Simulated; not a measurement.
# MgSiP2 (I-42d): the dielectric response by several routes

Aim: the electronic dielectric constant of MgSiP2 (I-42d) by perturbation theory, a sum over states and the RPA step of G0W0.

Calculated with an electronic-structure code; linear response on LDA, plane waves, PAW.

### Step 1. Starting point

Symmetry: I-42d, No. 122, tetragonal system. Conventional cell: a = 5.721 Å, b = 5.721 Å, c = 10.095 Å, α = 90.00°, β = 90.00°, γ = 90.00°. Nearest to Mg lie 4 P at 2.54 Å. Nearest to Si lie 4 P at 2.25 Å. Nearest to P lie 2 Si at 2.25 Å and 2 Mg at 2.54 Å. Farther neighbours are not listed.

Coordinates:

```cif
data_structure
_symmetry_space_group_name_H-M 'I-42d'
_symmetry_Int_Tables_number 122
_cell_length_a 5.7210
_cell_length_b 5.7210
_cell_length_c 10.0950
_cell_angle_alpha 90.000
_cell_angle_beta 90.000
_cell_angle_gamma 90.000
_cell_volume 330.41
loop_
_atom_site_label
_atom_site_type_symbol
_atom_site_symmetry_multiplicity
_atom_site_Wyckoff_symbol
_atom_site_fract_x
_atom_site_fract_y
_atom_site_fract_z
_atom_site_occupancy
Mg1 Mg 4 b 0.50000 0.50000 0.00000 1
Si1 Si 4 a 0.00000 0.00000 0.00000 1
P1 P 8 d 0.20788 0.25000 0.12500 1
```

Geometry: measured cell, ions relaxed with LDA. The runs that relaxed it are not among those shown.

### Step 2. Response to a homogeneous field

ε∞ sets how strongly the crystal screens. Perturbation theory gives it with local fields and without a sum over empty bands.

This step: dielectric response by perturbation theory, LDA, plane waves, PAW; PAW set soft_1.

input.yaml

```yaml
crystal:
  lattice:
    - [-2.8605, 2.8605, 5.0475]
    - [2.8605, -2.8605, 5.0475]
    - [2.8605, 2.8605, -5.0475]
  atoms:
    - { symbol: Mg, position: [0.5, 0.5, 0.0] }
    - { symbol: Mg, position: [0.25, 0.75, 0.5] }
    - { symbol: Si, position: [0.0, 0.0, 0.0] }
    - { symbol: Si, position: [0.75, 0.25, 0.5] }
    - { symbol: P, position: [0.375, 0.3328759086, 0.4578759086] }
    - { symbol: P, position: [0.6671240914, 0.125, 1.0421240914] }
    - { symbol: P, position: [0.875, 0.9171240914, 0.5421240914] }
    - { symbol: P, position: [0.0828759086, 0.625, -0.0421240914] }
kpoints:
  mp_grid: { grid: [6, 6, 6] }
hamiltonian:
  xc: lda
  pseudopotentials: { kind: paw, paw: { folder: soft_1 }, xc_functional: pbe }
scf:
  occupations: { method: fixed }
dielectric: {}
```

On the command line:

```sh
$ dft run input.yaml --threads 24 --pin off --max-ram 110592MiB --backend cuda --events-out ev --progress --plain --runs-dir out --devices 1 --max-vram 157GiB
```

Numbers of over 12 decimals in the logs are rounded to 6 here.

The log of the run:

```text
GPUs: using 1 of 1 available (devices: 1).
Engine: dft, aarch64-unknown-linux-gnu
Pseudopotentials: kind: paw
Pseudopotential: Mg, paw, valence charge 10, recommended cutoff 420 eV (normal), soft_1/Mg.paw
Pseudopotential: Si, paw, valence charge 4, recommended cutoff 420 eV (normal), soft_1/Si.paw
Pseudopotential: P, paw, valence charge 5, recommended cutoff 420 eV (normal), soft_1/P.paw
Functional definition: SPW92
  exchange = slater_x
  correlation = pw_c
[...]
Crystal: 8 atoms, lattice volume = 165.204 Å³
Basis set: ecut = 420 eV, 3249 PW (Γ), exchange–correlation on 96×96×96 points (8 copies of the dense FFT grid, shifted against one another)
Bands: 32, of which v1, the nominal top of the filled ones, is band 24 counted from 1 (23 counted from 0)
Symmetry: 8 space group operations
k-points: 112 of 216 (irreducible under 1 space group operation, time reversal used)
Non-local potential: Mg, projectors of the file, l = 0: 3, l = 1: 2, l = 2: 1
Non-local potential: Si, projectors of the file, l = 0: 2, l = 1: 2, l = 2: 1
Non-local potential: P, projectors of the file, l = 0: 2, l = 1: 2, l = 2: 1
PAW form: soft (Blöchl's): semilocal exchange-correlation on the pseudo side does not see the compensation charge
PAW frozen core: Mg, regenerated for the run's functional, and the local potential with it (the file was generated under x = pbe(κ = 0.804, μ = 0.219515), c = pbe(β = 0.066725))
PAW frozen core: Si, regenerated for the run's functional, and the local potential with it (the file was generated under x = pbe(κ = 0.804, μ = 0.219515), c = pbe(β = 0.066725))
PAW frozen core: P, regenerated for the run's functional, and the local potential with it (the file was generated under x = pbe(κ = 0.804, μ = 0.219515), c = pbe(β = 0.066725))
PAW one-centre angular grid: Mg, 110 points (default); XC on 64 Gauss nodes
PAW one-centre angular grid: Si, 110 points (default); XC on 64 Gauss nodes
PAW one-centre angular grid: P, 110 points (default); XC on 64 Gauss nodes
Initial density: superposition of atomic densities (chi_scale 0.1, normalization cell, long waves kept (reshape's long-wave potential 0.02 eV rms))
Initial wavefunctions: pseudopotential atomic-orbital guess
[...]
Functional: x = slater, c = lda
SCF iter   1: F=—  HF=-7928.885656 eV  |F-HF|=—  |Δ(HF+E_count)|=         —  Δρ=4.28e-2  dr2=3.57e0  ethr=3.10e-3  ⟨swp⟩=6.0  Hψ=15625  notcnv=0  defer=636
preconditioner: auto → Resta (q_TF=auto, 2.220 Å⁻¹)  ε∞=4.5  [insulator: Δε(μ)=1.670 eV  Ē_g=8.679 eV  n_scr=34 (ndim 8)  ℏωp=16.3 eV  f_vac=0.000  ε∞_Penn≈4.5]
SCF iter   2: F=—  HF=-7928.010713 eV  |F-HF|=—  |Δ(HF+E_count)|=   8.75e-1  Δρ=2.26e-2  dr2=8.73e-1  ethr=3.10e-3  ⟨swp⟩=2.6  Hψ=5810  notcnv=0  defer=652
[...]
SCF iter   9: F=-7927.767861 eV  HF=-7927.767861 eV  |F-HF|=2.73e-12  |Δ(HF+E_count)|=  7.03e-10  Δρ=1.99e-7  dr2=9.63e-11  ethr=1.00e-12  ⟨swp⟩=14.9  Hψ=23372  notcnv=0
SCF 1 converged in 9 iterations: F = -7927.767861 eV  dr2 = 9.63e-11
  greatest PAW one-centre occupation: 1.000 electrons in one spin orbital (limit 2), on the Mg atom at site 1 (counted from 0), in its partial waves of l = 1
the response reads at least the filled bands of the reference SCF and the lowest empty band at each k-point, and that SCF's band table does not vouch for those bands. The notice of the band table in this run's record says why
[...]
NSCF: frozen V_eff on 1 k-points
[...]
NSCF: frozen V_eff on 1 k-points
[...]
NSCF: frozen V_eff on 1 k-points
[...]
NSCF: frozen V_eff on 1 k-points
[...]
DFPT response loops at Γ: preconditioner auto → Resta (q_TF=auto, 2.220 Å⁻¹)  ε∞=7.2 (no band partly filled); β = 1.00, the filter's whole step (`scf.mixing.beta` (0.50) is not read by the response loops at its default; to damp them type it under 1.00, their step now; it binds the ground state too); Broyden in place of MSR1
── the response to a field inside a basis, on 6×6×6 k-points: an SCF that follows is theirs, and a resumed run solves both again ──
[...]
Bands: 25, of which v1, the nominal top of the filled ones, is band 24 counted from 1 (23 counted from 0)
k-points: 28 of 216 (time reversal used)
[...]
Eigensolver: Dense (28 Hₖ)
SCF iter   1: F=—  HF=-7927.750105 eV  |F-HF|=—  |Δ(HF+E_count)|=         —  Δρ=6.76e-5  dr2=2.77e-6  ethr=1.00e-1
preconditioner: auto → Resta (q_TF=auto, 2.220 Å⁻¹)  ε∞=6.4  [insulator: Δε(μ)=1.448 eV  Ē_g=7.014 eV  n_scr=34 (ndim 8)  ℏωp=16.3 eV  f_vac=0.000  ε∞_Penn≈6.4]
SCF iter   2: F=—  HF=-7927.750106 eV  |F-HF|=—  |Δ(HF+E_count)|=   5.31e-7  Δρ=3.76e-5  dr2=9.24e-7  ethr=5.77e-9
SCF iter   3: F=-7927.750106 eV  HF=-7927.750106 eV  |F-HF|=2.71e-10  |Δ(HF+E_count)|=   2.31e-7  Δρ=2.17e-6  dr2=9.01e-9  ethr=1.93e-9
SCF 1 converged in 3 iterations: F = -7927.750106 eV  dr2 = 9.01e-9
[...]
DFPT response loops at Γ: preconditioner auto → Resta (q_TF=auto, 2.220 Å⁻¹)  ε∞=6.4 (no band partly filled); β = 1.00, the filter's whole step (`scf.mixing.beta` (0.50) is not read by the response loops at its default; to damp them type it under 1.00, their step now; it binds the ground state too); Broyden in place of MSR1
SCF converged after 9 iterations
Free energy (F): -7927.767861 eV
Harris-Foulkes:  -7927.767861 eV  (|F-HF|=2.73e-12)
Internal energy: -7927.767861 eV  (E = F + TS)
E sigma→0 (E₀):  -7927.767861 eV
Fermi energy:    5.225450 eV
--- Per-component energies (eV) ---
  E_band       = -698.284896
  E_kinetic    = 501.119404
  E_local      = -4096.758656  (includes V_loc(G=0)·N_el)
  E_nonlocal   = 572.644878
  E_hartree    = 1430.848449
  E_xc         = -455.063469
  E_vxc        = -411.729275  (∫ρ·V_xc dr)
  E_paw        = -3646.544203  (= ΣΔE_a)
  E_vpaw       = -125.258165  (= ΣTr[D̂ρ^β])
  E_aug_tail   = -0.000197  (compensation charges beyond the density's cutoff)
  E_ewald      = -2234.953094
  E_core_change = 0.939027  (= ΣΔE_core)
  E_smearing   = -0.000000  (= −TS)
  E_closure    = -0.000000  (closes the sum)
  Σ components = -7927.767861   (vs F -7927.767861, Δ=0.00e0)
--- Band table (eV; the first three rows and the last of 112) ---
  k-point 0: bands = [... 20 lower, 3.4560, 4.9023, 4.9023, 5.2255, 6.3787, 7.4326, 7.9917, 8.9970, ... 4 higher]
  k-point 1: bands = [... 20 lower, 3.5505, 4.1073, 4.7744, 4.8138, 6.8471, 8.3482, 8.3722, 8.9787, ... 4 higher]
  k-point 2: bands = [... 20 lower, 3.8601, 3.9809, 4.5237, 4.6822, 7.4994, 8.0402, 8.7194, 8.9735, ... 4 higher]
  k-point 111: bands = [... 20 lower, 3.3164, 3.3164, 4.6180, 4.6180, 7.0495, 7.0495, 7.0930, 7.0930, ... 4 higher]
--- Dielectric response (ions clamped): 3 representative field directions + reference, inside a basis on a mesh of 216 k-points (Σ response iterations 12) ---
  ε∞ (high-frequency dielectric tensor):
        8.869930     0.000000     0.000000
        0.000000     8.869930     0.000000
        0.000000     0.000000     9.142717
  Born effective charges Z* (e; rows j = field, columns β = displacement):
    site 0:
         2.12765    0.16522   -0.00000
        -0.16522    2.12765    0.00000
         0.00000    0.00000    1.70290
    site 1:
         2.12765   -0.16522    0.00000
         0.16522    2.12765    0.00000
         0.00000    0.00000    1.70290
    site 2:
         2.23682   -0.48454    0.00000
         0.48454    2.23682    0.00000
        -0.00000    0.00000    2.41183
    site 3:
         2.23682    0.48454   -0.00000
        -0.48454    2.23682    0.00000
         0.00000    0.00000    2.41183
    site 4:
        -2.07473   -0.00000   -0.00000
         0.00000   -2.28973   -0.19255
        -0.00000   -0.10957   -2.05736
    site 5:
        -2.28973    0.00000    0.19255
         0.00000   -2.07473    0.00000
         0.10957   -0.00000   -2.05736
    site 6:
        -2.07473   -0.00000   -0.00000
        -0.00000   -2.28973    0.19255
        -0.00000    0.10957   -2.05736
    site 7:
        -2.28973   -0.00000   -0.19255
        -0.00000   -2.07473   -0.00000
        -0.10957   -0.00000   -2.05736
  Z* charge neutrality: 7.511e-3 e pre-enforcement
  solved inside a basis spanned on kpoints, on 6×6×6 k-points, its susceptibility summed on 10×10×12: ε∞ is read to err by 3.2e-2, Z* by 1.4e-2 e (field_mesh: kpoints solves on kpoints); Z* is corrected for what the basis lacks
```

The job ended after 8.2 s (1 × NVIDIA GB200 with 24 threads of Arm Neoverse V2, shared host; peak memory 2.7 GiB).

Numbers from this step:

```
stated error of ε∞ : 0.032
```

One over ε∞ averages 0.11, well under the quarter of exact exchange in PBE0, which by this rule of thumb may open the gap too far.

High-frequency dielectric tensor:

```
8.87 0.00 0.00
0.00 8.87 0.00
0.00 0.00 9.14
```

Born effective charge (e), principal values of the symmetric part by kind of site:

| atom | atoms with these values | low | middle | high | mean |
| --- | --- | --- | --- | --- | --- |
| Mg1 | 2 | 1.70 | 2.13 | 2.13 | 1.99 |
| Si3 | 2 | 2.24 | 2.24 | 2.41 | 2.30 |
| P5 | 4 | -2.36 | -2.07 | -1.98 | -2.14 |

In full for P5:

```
-2.07  0.00  0.00
 0.00 -2.29 -0.19
 0.00 -0.11 -2.06
```

### Step 3. Independent-particle spectrum

The independent-particle spectrum shows where the oscillator strength lies, before excitons and local fields.

This step: independent-particle optics on LDA, plane waves, PAW; PAW set soft_1.

input.yaml: that of step 2 with these lines changed.

```diff
@@ -21,2 +21,4 @@
   occupations: { method: fixed }
-dielectric: {}
+  n_extra_bands: 113
+output:
+  optics: { e_range: [0, 25], de: 0.1, sigma: 0.2 }
```

The log of the run:

```text
[...]
GPUs: using 1 of 1 available (devices: 1).
[...]
concurrent solve slots: 15 of 24 are kept, ahead of what memory takes: no pass of the eigensolver takes more rounds on 15
[...]
Crystal: 8 atoms, lattice volume = 165.204 Å³
Basis set: ecut = 420 eV, 3249 PW (Γ)
Bands: 137, of which v1, the nominal top of the filled ones, is band 24 counted from 1 (23 counted from 0)
Symmetry: 8 space group operations
[...]
k-points: 30 of 216 (time reversal used)
[...]
SCF iter   1: F=—  HF=-7928.886366 eV  |F-HF|=—  |Δ(HF+E_count)|=         —  Δρ=4.31e-2  dr2=3.60e0  ethr=3.10e-3  ⟨swp⟩=4.0  Hψ=14706  notcnv=0  defer=3307
[...]
SCF iter   6: F=—  HF=-7927.767837 eV  |F-HF|=—  |Δ(HF+E_count)|=   3.61e-5  Δρ=4.34e-5  dr2=4.23e-6  ethr=2.04e-7  ⟨swp⟩=2.0  Hψ=1285  notcnv=0  defer=3318
[...]
SCF iter   8: F=—  HF=-7927.767860 eV  |F-HF|=—  |Δ(HF+E_count)|=   4.62e-9  Δρ=6.34e-7  dr2=9.05e-10  ethr=1.08e-10  ⟨swp⟩=2.4  Hψ=1633  notcnv=0  defer=3308
[...]
SCF iter  10: F=-7927.767860 eV  HF=-7927.767860 eV  |F-HF|=0.00e0  |Δ(HF+E_count)|=  1.91e-11  Δρ=1.89e-8  dr2=7.40e-13  ethr=1.00e-12  ⟨swp⟩=18.3  Hψ=43342  notcnv=0
SCF 1 converged in 10 iterations: F = -7927.767860 eV  dr2 = 7.40e-13
[...]
SCF converged after 10 iterations
[...]
k-point 1: bands = [... 20 lower, 3.5505, 4.1073, 4.7744, 4.8138, 6.8471, 8.3482, 8.3722, 8.9787, ... 34 higher]
  k-point 2: bands = [... 20 lower, 3.8601, 3.9809, 4.5237, 4.6822, 7.4994, 8.0402, 8.7194, 8.9735, ... 34 higher]
  k-point 29: bands = [... 20 lower, 3.3164, 3.3164, 4.6180, 4.6180, 7.0495, 7.0495, 7.0930, 7.0930, ... 34 higher]
```

Wall time 4 s (1 × NVIDIA GB200 with 24 threads); peak memory 2.3 GiB.

Numbers from this step:

```
ε∞ without local fields (xx, yy, zz)                                   : 9.855, 9.855, 9.971
electrons in the f-sum (xx, yy, zz)                                    : 32.52, 32.52, 32.43
bands in the explicit sum (the static value is completed to all bands) : 137
```

The sum gives ε∞ = 9.86 and 9.97 without local fields.

Independent particles, no local fields, Gaussian width 0.2 eV. ε₂ against photon energy; read off at these points:

| photon energy (eV) | xx=yy | zz |
| --- | --- | --- |
| 1.0 | 0 | 0 |
| 2.0 | 0.140 | 0.436 |
| 3.0 | 9.84 | 11.2 |
| 4.0 | 17.6 | 17.2 |
| 4.3 | 19.3 | 18.9 |
| 4.4 | 19.4 | 18.6 |
| 5.0 | 15.2 | 11.6 |
| 6.0 | 9.15 | 8.17 |
| 7.0 | 5.47 | 5.07 |
| 8.0 | 3.12 | 3.20 |
| 9.0 | 1.82 | 2.14 |
| 10.0 | 1.09 | 1.42 |
| 11.0 | 0.668 | 0.879 |
| 12.0 | 0.516 | 0.701 |
| 13.0 | 0.404 | 0.455 |
| 14.0 | 0.314 | 0.338 |
| 15.0 | 0.258 | 0.250 |
| 16.0 | 0.182 | 0.183 |
| 17.0 | 0.143 | 0.137 |
| 18.0 | 0.108 | 0.117 |
| 19.0 | 0.0794 | 0.0905 |
| 20.0 | 0.0660 | 0.0693 |
| 21.0 | 0.0542 | 0.0581 |
| 22.0 | 0.0423 | 0.0475 |
| 23.0 | 0.0353 | 0.0351 |
| 24.0 | 0.0297 | 0.0274 |
| 25.0 | 0.0240 | 0.0242 |

Independent particles, no local fields, Gaussian width 0.2 eV. Table of loss function by photon energy; read off at these points:

| photon energy (eV) | xx=yy | zz |
| --- | --- | --- |
| 1.0 | 0 | 0 |
| 2.0 | 8.2e-4 | 0.00227 |
| 3.0 | 0.0211 | 0.0272 |
| 4.0 | 0.0436 | 0.0484 |
| 5.0 | 0.0655 | 0.0856 |
| 6.0 | 0.0859 | 0.102 |
| 7.0 | 0.0972 | 0.118 |
| 8.0 | 0.135 | 0.152 |
| 9.0 | 0.154 | 0.197 |
| 10.0 | 0.186 | 0.228 |
| 11.0 | 0.261 | 0.306 |
| 12.0 | 0.417 | 0.462 |
| 13.0 | 0.702 | 0.655 |
| 14.0 | 1.09 | 1.04 |
| 15.0 | 2.23 | 1.96 |
| 16.0 | 4.47 | 4.40 |
| 16.7 | 6.62 | 6.57 |
| 16.8 | 6.50 | 6.66 |
| 17.0 | 6.00 | 6.41 |
| 18.0 | 2.89 | 2.89 |
| 19.0 | 1.06 | 1.22 |
| 20.0 | 0.549 | 0.587 |
| 21.0 | 0.323 | 0.345 |
| 22.0 | 0.193 | 0.221 |
| 23.0 | 0.131 | 0.133 |
| 24.0 | 0.0944 | 0.0872 |
| 25.0 | 0.0667 | 0.0666 |

### Step 4. RPA screening from the G0W0 run

G0W0 replaces the xc potential by the self-energy, built once from these orbitals. Only a window of levels is corrected, while the sums run over the empty bands that the input names. This step takes PAW set soft_1 files.

This step: G0W0 on LDA, plane waves, PAW; PAW set soft_1.

input.yaml: that of step 3 with these lines changed.

```diff
@@ -15,3 +15,3 @@
 kpoints:
-  mp_grid: { grid: [6, 6, 6] }
+  mp_grid: { grid: [4, 4, 4] }
 hamiltonian:
@@ -21,4 +21,7 @@
   occupations: { method: fixed }
-  n_extra_bands: 113
-output:
-  optics: { e_range: [0, 25], de: 0.1, sigma: 0.2 }
+gw:
+  n_empty_bands: 982
+  ecut_chi: 190.0
+  qp_bands: [v2, c2]
+  qp_kpoints: band_edges
+  screening: { model: contour_deformation }
```

The log of the run:

```text
GPUs: using 1 of 1 available (devices: 1).
[...]
Crystal: 8 atoms, lattice volume = 165.204 Å³
Basis set: ecut = 420 eV, 3249 PW (Γ)
Bands: 32, of which v1, the nominal top of the filled ones, is band 24 counted from 1 (23 counted from 0)
Symmetry: 8 space group operations
[...]
k-points: 13 of 64 (time reversal used)
[...]
1    26      8.2657    -8.3551    -4.3632   -13.0940  0.7554     8.6436     8.6414  root
[...]
12    23      4.6180   -15.1318     1.5472   -12.9803  0.7400     4.0075     4.0138  root
    12    24      4.6180   -15.1318     1.5472   -12.9803  0.7400     4.0075     4.0138  root
    12    25      7.0495    -6.0666    -3.7807   -10.0697  0.7791     7.2726     7.2720  root
    12    26      7.0495    -6.0666    -3.7807   -10.0697  0.7791     7.2726     7.2720  root
[key lines of the parts left out:]
SCF converged after 8 iterations
Free energy (F): -7927.767105 eV
Fermi energy:    5.225601 eV
```

Elapsed: 27 s, on 1 × NVIDIA GB200 with 24 threads; peak memory 3.8 GiB.

Numbers from this step:

| Property | Result |
| --- | --- |
| bands summed | 1006 |
| RPA ε∞ on this mesh (eigenvalues) | 8.489, 8.489, 8.702 |
| plane waves in the screening matrix | 1023 |
| G0W0 gap on the mesh | 1.930 eV |
| k of the valence top | 0, 0, 0 |
| k of the conduction bottom | 0, 0, 0 |
| starting gap on the mesh | 1.153 eV |
| least direct G0W0 gap on the computed points | 1.930 eV |

The gap on the mesh goes from 1.15 eV to 1.93 eV, a correction of +0.78 eV. Between the two edge states, bare exchange in place of the xc potential would open the gap by 5.52 eV, and correlation takes back 4.75 eV.

Mean over the mesh in bins of 0.25 1/Å. Static inverse dielectric function, diagonal against length of q+G:

| length of q+G (Å⁻¹) | static inverse dielectric function, diagonal |
| --- | --- |
| 0.31 | 0.146 |
| 0.51 | 0.188 |
| 0.76 | 0.254 |
| 1.02 | 0.332 |
| 1.25 | 0.400 |
| 1.50 | 0.475 |
| 1.76 | 0.549 |
| 2.01 | 0.616 |
| 2.25 | 0.676 |
| 2.51 | 0.728 |
| 2.75 | 0.770 |
| 3.00 | 0.807 |
| 3.25 | 0.839 |
| 3.50 | 0.867 |
| 3.75 | 0.892 |
| 4.00 | 0.913 |
| 4.25 | 0.930 |
| 4.50 | 0.944 |
| 4.75 | 0.955 |
| 5.00 | 0.963 |
| 5.25 | 0.970 |
| 5.51 | 0.975 |
| 5.75 | 0.980 |
| 6.00 | 0.984 |
| 6.25 | 0.987 |
| 6.50 | 0.989 |
| 6.75 | 0.992 |
| 6.97 | 0.993 |

### Step 5. The values together

Times are wall times on 1 × NVIDIA GB200 with 24 threads of Arm Neoverse V2, shared host, good to a factor of about two.

| method | mesh | ε∞, low | middle | high | mean | time |
| --- | --- | --- | --- | --- | --- | --- |
| perturbation theory (local fields and xc kernel) | 6×6×6 (response on 216 points) | 8.87 | 8.87 | 9.14 | 8.96 | 8.2 s |
| sum over states (no local fields) | 6×6×6 | 9.86 | 9.86 | 9.97 | 9.89 | 4 s |
| RPA with local fields, on the GW mesh | 4×4×4 | 8.49 | 8.49 | 8.70 | 8.56 | 27 s |

### Step 6. Outcome

- perturbation theory (local fields and xc kernel): 8.87, 8.87, 9.14
- sum over states (no local fields): 9.86, 9.86, 9.97
- RPA with local fields, on the GW mesh: 8.49, 8.49, 8.70

**Reading.** Mean Born effective charge: Mg1 1.99, Si3 2.30, P5 -2.14 e. The ε₂ (xx=yy) has its highest peak at 4.4 eV. The loss function (xx=yy) has its highest peak at 16.7 eV. The sum without local fields gives 9.89 in the mean against 8.96 by perturbation theory; local fields lower ε∞ and the xc kernel gives part of it back, though the sum also carries the error of its own mesh. The RPA values on the 4×4×4 mesh average 0.96 times those of perturbation theory (means 8.56 and 8.96). Without the xc kernel RPA should lie a little lower, as the mean does. LDA usually puts the gap too low, which tends to raise ε∞. Ions are clamped, so the lattice part of the static constant is not in these numbers.

[Paths, hosts, dates, memory and timing lines, banners, echoed tables and standing remarks are left out of the program output.]

[Logs are printed without paths, hosts, clocks, repeated set-up lines and the standing remarks that a program may print on its own settings, such as how far it seeks lower states.]

[Runs of the session that timed out or met a known fault of the program may be left out.]

[Cells called generated may have been cut or substituted from an entry of the Crystallography Open Database or the Materials Project.]

[Hosts, paths, dates, database ids (printed as entryN), source tags and the programs' standing remarks are cut or masked in the printed files.]
